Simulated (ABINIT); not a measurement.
# A GW chain in ABINIT: SnS2 (Berndtite-2T)

Wanted: ground state, empty states, screening and self-energy for SnS2 (Berndtite-2T).

Program: ABINIT 10.8.3. Level of theory: PBE and many-body steps on it, plane waves. Results are calculated unless marked as measured.

This is a report of a sequence of runs, with most program output left out.

The database entry behind the starting cell differs from later determinations by our own check (c about 0.5 % short), so it need not match the best structure at ambient conditions.

**1. Starting point**

The structure is trigonal, space group P-3m1 (No. 164). The conventional cell has a = 3.639 Å, b = 3.639 Å, c = 5.868 Å, α = 90.00°, β = 90.00°, γ = 120.00°. Nearest to Sn lie 6 S at 2.56 Å. Nearest to S lie 3 Sn at 2.56 Å. Farther neighbours and most contacts between anions are not listed.

The cell and positions come from the Crystallography Open Database and are kept as given unless a step says otherwise.

**2. Ground state**

This step: ABINIT 10.8.3; DFT, PBE, plane waves, norm-conserving pseudopotentials.

The ground-state density comes first.

Contents of run.abi:

```
acell 3*1.0 Angstrom
rprim 
  3.639000000016 -0.000000000004 0.000000000000
  -1.819500000005 3.151466444388 0.000000000000
  0.000000000000 0.000000000000 5.868000000000
ntypat 2
znucl 50 16
natom 3
typat 1 2 2
xred 
  0.000000000000 0.000000000000 0.000000000000
  0.333333333333 0.666666666667 0.250000000000
  0.666666666667 0.333333333333 0.750000000000
pp_dirpath "pseudos"
pseudos "Sn.upf, S.upf"
ecut 38
ngkpt 6 6 4
nshiftk 1
shiftk 0 0 0
kptopt 1
chksymbreak 0
nband 22
occopt 1
tolvrs 1e-10
nstep 60
prtwf 0
optforces 0
optstress 0
indata_prefix "in"
outdata_prefix "out"
tmpdata_prefix "tmp"
```

Started as:

```sh
> OMP_NUM_THREADS=1 mpirun -n 4 abinit run.abi > log
```

Wall time 28 s (4 MPI ranks of Arm Neoverse V1, shared host); peak memory 0.36 GiB.

This step gave:

```yaml
total_energy: -6628.9266 eV
gap: 1.461 eV
k_of_the_valence_top: 0, 0, 0
k_of_the_conduction_bottom: 0.5, 0, 0.25
least_direct_gap: 1.946 eV
```

The gap is indirect, with the least direct gap 0.49 eV higher.

**3. Bands along the symmetry lines**

The cheap functional maps the bands first; the places of the edges decide which points the dearer methods must see.

Contents of run.abi:

```
acell 3*1.0 Angstrom
rprim 
  3.639000000016 -0.000000000004 0.000000000000
  -1.819500000005 3.151466444388 0.000000000000
  0.000000000000 0.000000000000 5.868000000000
ntypat 2
znucl 50 16
natom 3
typat 1 2 2
xred 
  0.000000000000 0.000000000000 0.000000000000
  0.333333333333 0.666666666667 0.250000000000
  0.666666666667 0.333333333333 0.750000000000
pp_dirpath "pseudos"
pseudos "Sn.upf, S.upf"
ecut 38
iscf -2
irdden 1
kptopt 0
nkpt 75
kpt 
  0.00000000 0.00000000 0.00000000
  0.06250000 0.00000000 0.00000000
  0.12500000 0.00000000 0.00000000
  0.18750000 0.00000000 0.00000000
  0.25000000 0.00000000 0.00000000
  0.31250000 0.00000000 0.00000000
  0.37500000 0.00000000 0.00000000
  0.43750000 0.00000000 0.00000000
  0.50000000 0.00000000 0.00000000
  0.47916667 0.04166667 0.00000000
  0.45833333 0.08333333 0.00000000
  0.43750000 0.12500000 0.00000000
  0.41666666 0.16666666 0.00000000
  0.39583333 0.20833333 0.00000000
  0.37500000 0.25000000 0.00000000
  0.35416666 0.29166666 0.00000000
  0.33333333 0.33333333 0.00000000
  0.29166666 0.29166666 0.00000000
  0.25000000 0.25000000 0.00000000
  0.20833333 0.20833333 0.00000000
  0.16666666 0.16666666 0.00000000
  0.12500000 0.12500000 0.00000000
  0.08333333 0.08333333 0.00000000
  0.04166667 0.04166667 0.00000000
  0.00000000 0.00000000 0.00000000
  0.00000000 0.00000000 0.06250000
  0.00000000 0.00000000 0.12500000
  0.00000000 0.00000000 0.18750000
  0.00000000 0.00000000 0.25000000
  0.00000000 0.00000000 0.31250000
  0.00000000 0.00000000 0.37500000
  0.00000000 0.00000000 0.43750000
  0.00000000 0.00000000 0.50000000
  0.06250000 0.00000000 0.50000000
  0.12500000 0.00000000 0.50000000
  0.18750000 0.00000000 0.50000000
  0.25000000 0.00000000 0.50000000
  0.31250000 0.00000000 0.50000000
  0.37500000 0.00000000 0.50000000
  0.43750000 0.00000000 0.50000000
  0.50000000 0.00000000 0.50000000
  0.47916667 0.04166667 0.50000000
  0.45833333 0.08333333 0.50000000
  0.43750000 0.12500000 0.50000000
  0.41666666 0.16666666 0.50000000
  0.39583333 0.20833333 0.50000000
  0.37500000 0.25000000 0.50000000
  0.35416666 0.29166666 0.50000000
  0.33333333 0.33333333 0.50000000
  0.29166666 0.29166666 0.50000000
  0.25000000 0.25000000 0.50000000
  0.20833333 0.20833333 0.50000000
  0.16666666 0.16666666 0.50000000
  0.12500000 0.12500000 0.50000000
  0.08333333 0.08333333 0.50000000
  0.04166667 0.04166667 0.50000000
  0.00000000 0.00000000 0.50000000
  0.50000000 0.00000000 0.50000000
  0.50000000 0.00000000 0.43750000
  0.50000000 0.00000000 0.37500000
  0.50000000 0.00000000 0.31250000
  0.50000000 0.00000000 0.25000000
  0.50000000 0.00000000 0.18750000
  0.50000000 0.00000000 0.12500000
  0.50000000 0.00000000 0.06250000
  0.50000000 0.00000000 0.00000000
  0.33333333 0.33333333 0.50000000
  0.33333333 0.33333333 0.43750000
  0.33333333 0.33333333 0.37500000
  0.33333333 0.33333333 0.31250000
  0.33333333 0.33333333 0.25000000
  0.33333333 0.33333333 0.18750000
  0.33333333 0.33333333 0.12500000
  0.33333333 0.33333333 0.06250000
  0.33333333 0.33333333 0.00000000
istwfk *1
nband 24
nbdbuf 2
tolwfr 1e-08
nstep 40
prtwf 0
prtvol 0
indata_prefix "in"
outdata_prefix "out"
tmpdata_prefix "tmp"
```

Elapsed: 40 s, on 4 MPI ranks; peak memory 0.4 GiB; 2.7 min of CPU time.

Numbers from this step:

```
gap                        : 1.418 eV
k of the valence top       : 0.0417, 0.0417, 0
k of the conduction bottom : 0.5, 0, 0.3125
least direct gap           : 1.946 eV
```

The gap is 1.418 eV, −0.043 eV from the run before at this level.

Electronic bands along the path, in eV, zero at the top of the highest filled band:

| point | band 14 | band 15 | band 16 | band 17 | band 18 | band 19 | band 20 | band 21 |
| --- | --- | --- | --- | --- | --- | --- | --- | --- |
| Γ | -0.67 | -0.39 | -0.39 | -0.01 | 1.96 | 3.65 | 5.43 | 5.43 |
| halfway | -2.21 | -1.90 | -0.20 | -0.17 | 2.61 | 4.70 | 6.16 | 6.31 |
| M | -2.78 | -2.59 | -1.06 | -0.32 | 1.71 | 4.47 | 5.91 | 6.11 |
| halfway | -3.22 | -2.74 | -1.21 | -1.11 | 2.10 | 5.81 | 6.07 | 6.77 |
| K | -3.61 | -3.26 | -1.44 | -1.44 | 2.03 | 6.98 | 6.98 | 7.74 |
| halfway | -3.33 | -1.31 | -1.19 | -0.17 | 2.78 | 5.72 | 5.78 | 6.45 |
| Γ | -0.67 | -0.39 | -0.39 | -0.01 | 1.96 | 3.65 | 5.43 | 5.43 |
| halfway | -0.72 | -0.72 | -0.32 | -0.32 | 2.65 | 3.69 | 5.29 | 5.29 |
| A | -0.75 | -0.75 | -0.25 | -0.25 | 3.12 | 3.73 | 5.16 | 5.16 |
| halfway | -1.75 | -1.64 | -1.34 | -0.42 | 2.35 | 5.14 | 6.28 | 6.41 |
| L | -2.43 | -1.84 | -0.76 | -0.67 | 1.49 | 4.69 | 5.53 | 6.35 |
| halfway | -3.48 | -2.62 | -0.59 | -0.41 | 2.37 | 5.20 | 5.92 | 6.28 |
| H | -4.13 | -3.64 | -0.37 | -0.37 | 3.07 | 5.36 | 5.36 | 7.09 |
| halfway | -2.65 | -1.77 | -0.88 | -0.78 | 2.77 | 5.35 | 6.35 | 6.43 |
| A | -0.75 | -0.75 | -0.25 | -0.25 | 3.12 | 3.73 | 5.16 | 5.16 |
| jump to L | -2.43 | -1.84 | -0.76 | -0.67 | 1.49 | 4.69 | 5.53 | 6.35 |
| halfway | -2.52 | -2.39 | -0.74 | -0.49 | 1.45 | 4.56 | 6.23 | 6.50 |
| M | -2.78 | -2.59 | -1.06 | -0.32 | 1.71 | 4.47 | 5.91 | 6.11 |
| jump to H | -4.13 | -3.64 | -0.37 | -0.37 | 3.07 | 5.36 | 5.36 | 7.09 |
| halfway | -3.90 | -3.45 | -0.89 | -0.89 | 2.52 | 6.10 | 6.10 | 7.43 |
| K | -3.61 | -3.26 | -1.44 | -1.44 | 2.03 | 6.98 | 6.98 | 7.74 |

**4. Empty states on the mesh, 3×3×2 mesh, 138 bands**

The sums over transitions need many empty states on a uniform mesh; this step solves for them.

Contents of run.abi:

```
acell 3*1.0 Angstrom
rprim 
  3.639000000016 -0.000000000004 0.000000000000
  -1.819500000005 3.151466444388 0.000000000000
  0.000000000000 0.000000000000 5.868000000000
ntypat 2
znucl 50 16
natom 3
typat 1 2 2
xred 
  0.000000000000 0.000000000000 0.000000000000
  0.333333333333 0.666666666667 0.250000000000
  0.666666666667 0.333333333333 0.750000000000
pp_dirpath "pseudos"
pseudos "Sn.upf, S.upf"
ecut 38
ngkpt 3 3 2
nshiftk 1
shiftk 0 0 0
kptopt 1
chksymbreak 0
iscf -2
irdden 1
istwfk *1
nband 138
nbdbuf 12
tolwfr 1e-09
nstep 60
prtvol 0
indata_prefix "in"
outdata_prefix "out"
tmpdata_prefix "tmp"
```

Run time: 41 s. Hardware: 4 MPI ranks; peak memory 0.35 GiB; 2.7 min of CPU time.

This step gave:

```yaml
gap: 1.903 eV
k_of_the_valence_top: 0, 0, 0
k_of_the_conduction_bottom: 0.3333, 0, 0.5
least_direct_gap: 1.967 eV
k_points_computed: 6
lowest_point_of_the_top_converged_band_above_the_valence_top: 70.2979 eV
```

On this mesh the gap is 1.903 eV. The earlier step found 1.461 eV, so this mesh misses an edge.

**5. Screening, 3×3×2 mesh, 126 bands, screening to 136.1 eV**

The RPA dielectric matrix is built and inverted for each q.

This step: RPA screening on PBE, plane waves, norm-conserving pseudopotentials.

run.abi: that of step 4 with these lines changed.

```diff
@@ -21,10 +21,11 @@
 chksymbreak 0
-iscf -2
-irdden 1
 istwfk *1
-nband 138
-nbdbuf 12
-tolwfr 1e-09
-nstep 60
-prtvol 0
+occopt 1
+irdwfk 1
+optdriver 3
+nband 126
+ecuteps 5
+inclvkb 2
+awtr 1
+symchi 1
 indata_prefix "in"
```

Wall time 27 s (4 MPI ranks); peak memory 0.84 GiB.

Numbers from this step:

| Item | Value |
| --- | --- |
| ε∞ with local fields, on this mesh, along the program's q direction | 11.03 |
| the same without local fields | 12.84 |
| plasma frequency | 26.39 eV |
| plane waves in the screening matrix | 245 |

Local fields lower ε∞ by 14 %. On a Γ-centred mesh this coarse the value itself is usually too large, while a short band sum pulls it down.

**6. Self-energy, 3×3×2 mesh, 126 bands, screening to 136.1 eV**

The self-energy is evaluated for the states that the input lists, and the levels follow from it, in one-shot runs by the linearised quasiparticle equation.

This step: G0W0 on PBE, plane waves, norm-conserving pseudopotentials.

run.abi: that of step 5 with these lines changed.

```diff
@@ -24,8 +24,17 @@
 irdwfk 1
-optdriver 3
+optdriver 4
 nband 126
+gwcalctyp 0
+ecutsigx 38
+symsigma 1
+nkptgw 2
+kptgw 
+  0.0000000000 0.0000000000 0.0000000000
+  0.3333333333 0.0000000000 0.5000000000
+bdgw 
+  15 19
+  16 19
 ecuteps 5
-inclvkb 2
-awtr 1
-symchi 1
+irdscr 1
+ppmodel 1
 indata_prefix "in"
```

Wall time 11 s (4 MPI ranks); peak memory 0.75 GiB.

Numbers from this step:

- G0W0 gap on the points computed: 2.796 eV
- starting gap on the mesh: 1.903 eV
- k of the valence top: 0, 0, 0
- k of the conduction bottom: 0.3333, 0, 0.5
- Z at the valence top: 0.772
- Z at the conduction bottom: 0.796
- least direct G0W0 gap on the computed points: 2.882 eV

The gap on the mesh goes from 1.90 eV to 2.80 eV, a correction of +0.89 eV. The start differs from the 1.46 eV found before because the two sample other k points.

Limits: finite bands, cutoff and mesh; no spin-orbit coupling; coarse k mesh. v1 is the top filled band, c1 the lowest empty one. Levels before and after the correction, in eV, zero at the valence-band top of each column:

|  | conduction bottom | valence top |
| --- | --- | --- |
| Kohn-Sham | 1.90 | 0.00 |
| G0W0 | 2.80 | 0.00 |

|  | level | energy (eV) |
| --- | --- | --- |
| Kohn-Sham | Γ v3-v2 | -0.386 |
| Kohn-Sham | Γ v1 | 0.000 |
| Kohn-Sham | Γ c1 | 1.967 |
| Kohn-Sham | Γ c2 | 3.654 |
| Kohn-Sham | (0.333 0 0.5) v2 | -1.070 |
| Kohn-Sham | (0.333 0 0.5) v1 | -0.541 |
| Kohn-Sham | (0.333 0 0.5) c1 | 1.903 |
| Kohn-Sham | (0.333 0 0.5) c2 | 4.980 |
| G0W0 | Γ v3-v2 | -0.368 |
| G0W0 | Γ v1 | 0.000 |
| G0W0 | Γ c1 | 2.882 |
| G0W0 | Γ c2 | 4.474 |
| G0W0 | (0.333 0 0.5) v2 | -1.148 |
| G0W0 | (0.333 0 0.5) v1 | -0.553 |
| G0W0 | (0.333 0 0.5) c1 | 2.796 |
| G0W0 | (0.333 0 0.5) c2 | 5.776 |

**7. Where the time went**

Times are wall times on 4 MPI ranks of Arm Neoverse V1, shared host, good to a factor of about two.

| step | time | share | memory (GiB) |
| --- | --- | --- | --- |
| ground state | 28 s | 19 % | 0.36 |
| bands along the symmetry lines | 40 s | 27 % | 0.4 |
| empty states on the mesh | 41 s | 28 % | 0.35 |
| screening | 27 s | 18 % | 0.84 |
| self-energy | 11 s | 8 % | 0.75 |

**8. What came out**

```json
{"PBE gap": "1.42 eV, indirect", "G0W0 gap on the mesh": "2.80 eV", "G0W0 gap over the zone (rigid shift)": "2.31 eV", "GW settings": "3×3×2 mesh, 126 bands, screening to 136.1 eV, Godby-Needs plasmon pole", "known limits": "not at the basis limit; no spin-orbit coupling; coarse k mesh"}
```

What this shows: G0W0 moves the gap on the mesh from 1.90 eV to 2.80 eV (+0.89 eV), with Z of 0.77 and 0.80 at the edges. The mesh misses the band edges by 0.49 eV in all; a rigid shift gives 2.31 eV for the zone. Local fields lower the RPA ε∞ on this mesh from 12.84 to 11.03; a Γ-centred mesh this coarse tends to raise both, most where the direct gap is narrow, while a short band sum lowers them. Only 2 of the mesh's irreducible points were corrected, so a valley elsewhere could overtake. Bands and cutoff are finite, so the gap is not at the basis limit. The miss can reach some tenths of an eV and take either sign; the mesh is an error of its own. In the G0W0 run levels were corrected at 2 k points alone, so a gap called «on the mesh» is the least over those, and an edge elsewhere would be missed. A denser mesh or path gives a starting gap of 1.42 eV: the GW mesh misses a band edge, so its gaps are not the fundamental one. The 3×3×2 mesh is coarse for this cell, which bears on the long-range parts of exchange and screening. The many-body steps are scalar-relativistic: spin-orbit coupling is not in them.

[Paths, hosts, dates, memory and timing lines, banners, echoed tables and standing remarks are left out of the program output.]

[Logs are printed without paths, hosts, clocks, repeated set-up lines and the standing remarks that a program may print on its own settings, such as how far it seeks lower states.]

[Runs of the session that timed out or met a known fault of the program may be left out.]

[Hosts, paths, dates, database ids (printed as entryN), source tags and the programs' standing remarks are cut or masked in the printed files.]

[G0W0 gaps are taken among the corrected bands and points alone; a level outside them can change the order at an edge.]

[Where the unnamed code stands beside ABINIT at settings called matched, ABINIT's density can come from a denser mesh and the files from another edition; pairs whose starting gaps differed by over 0.03 eV were left out, so agreement reads better than it is.]
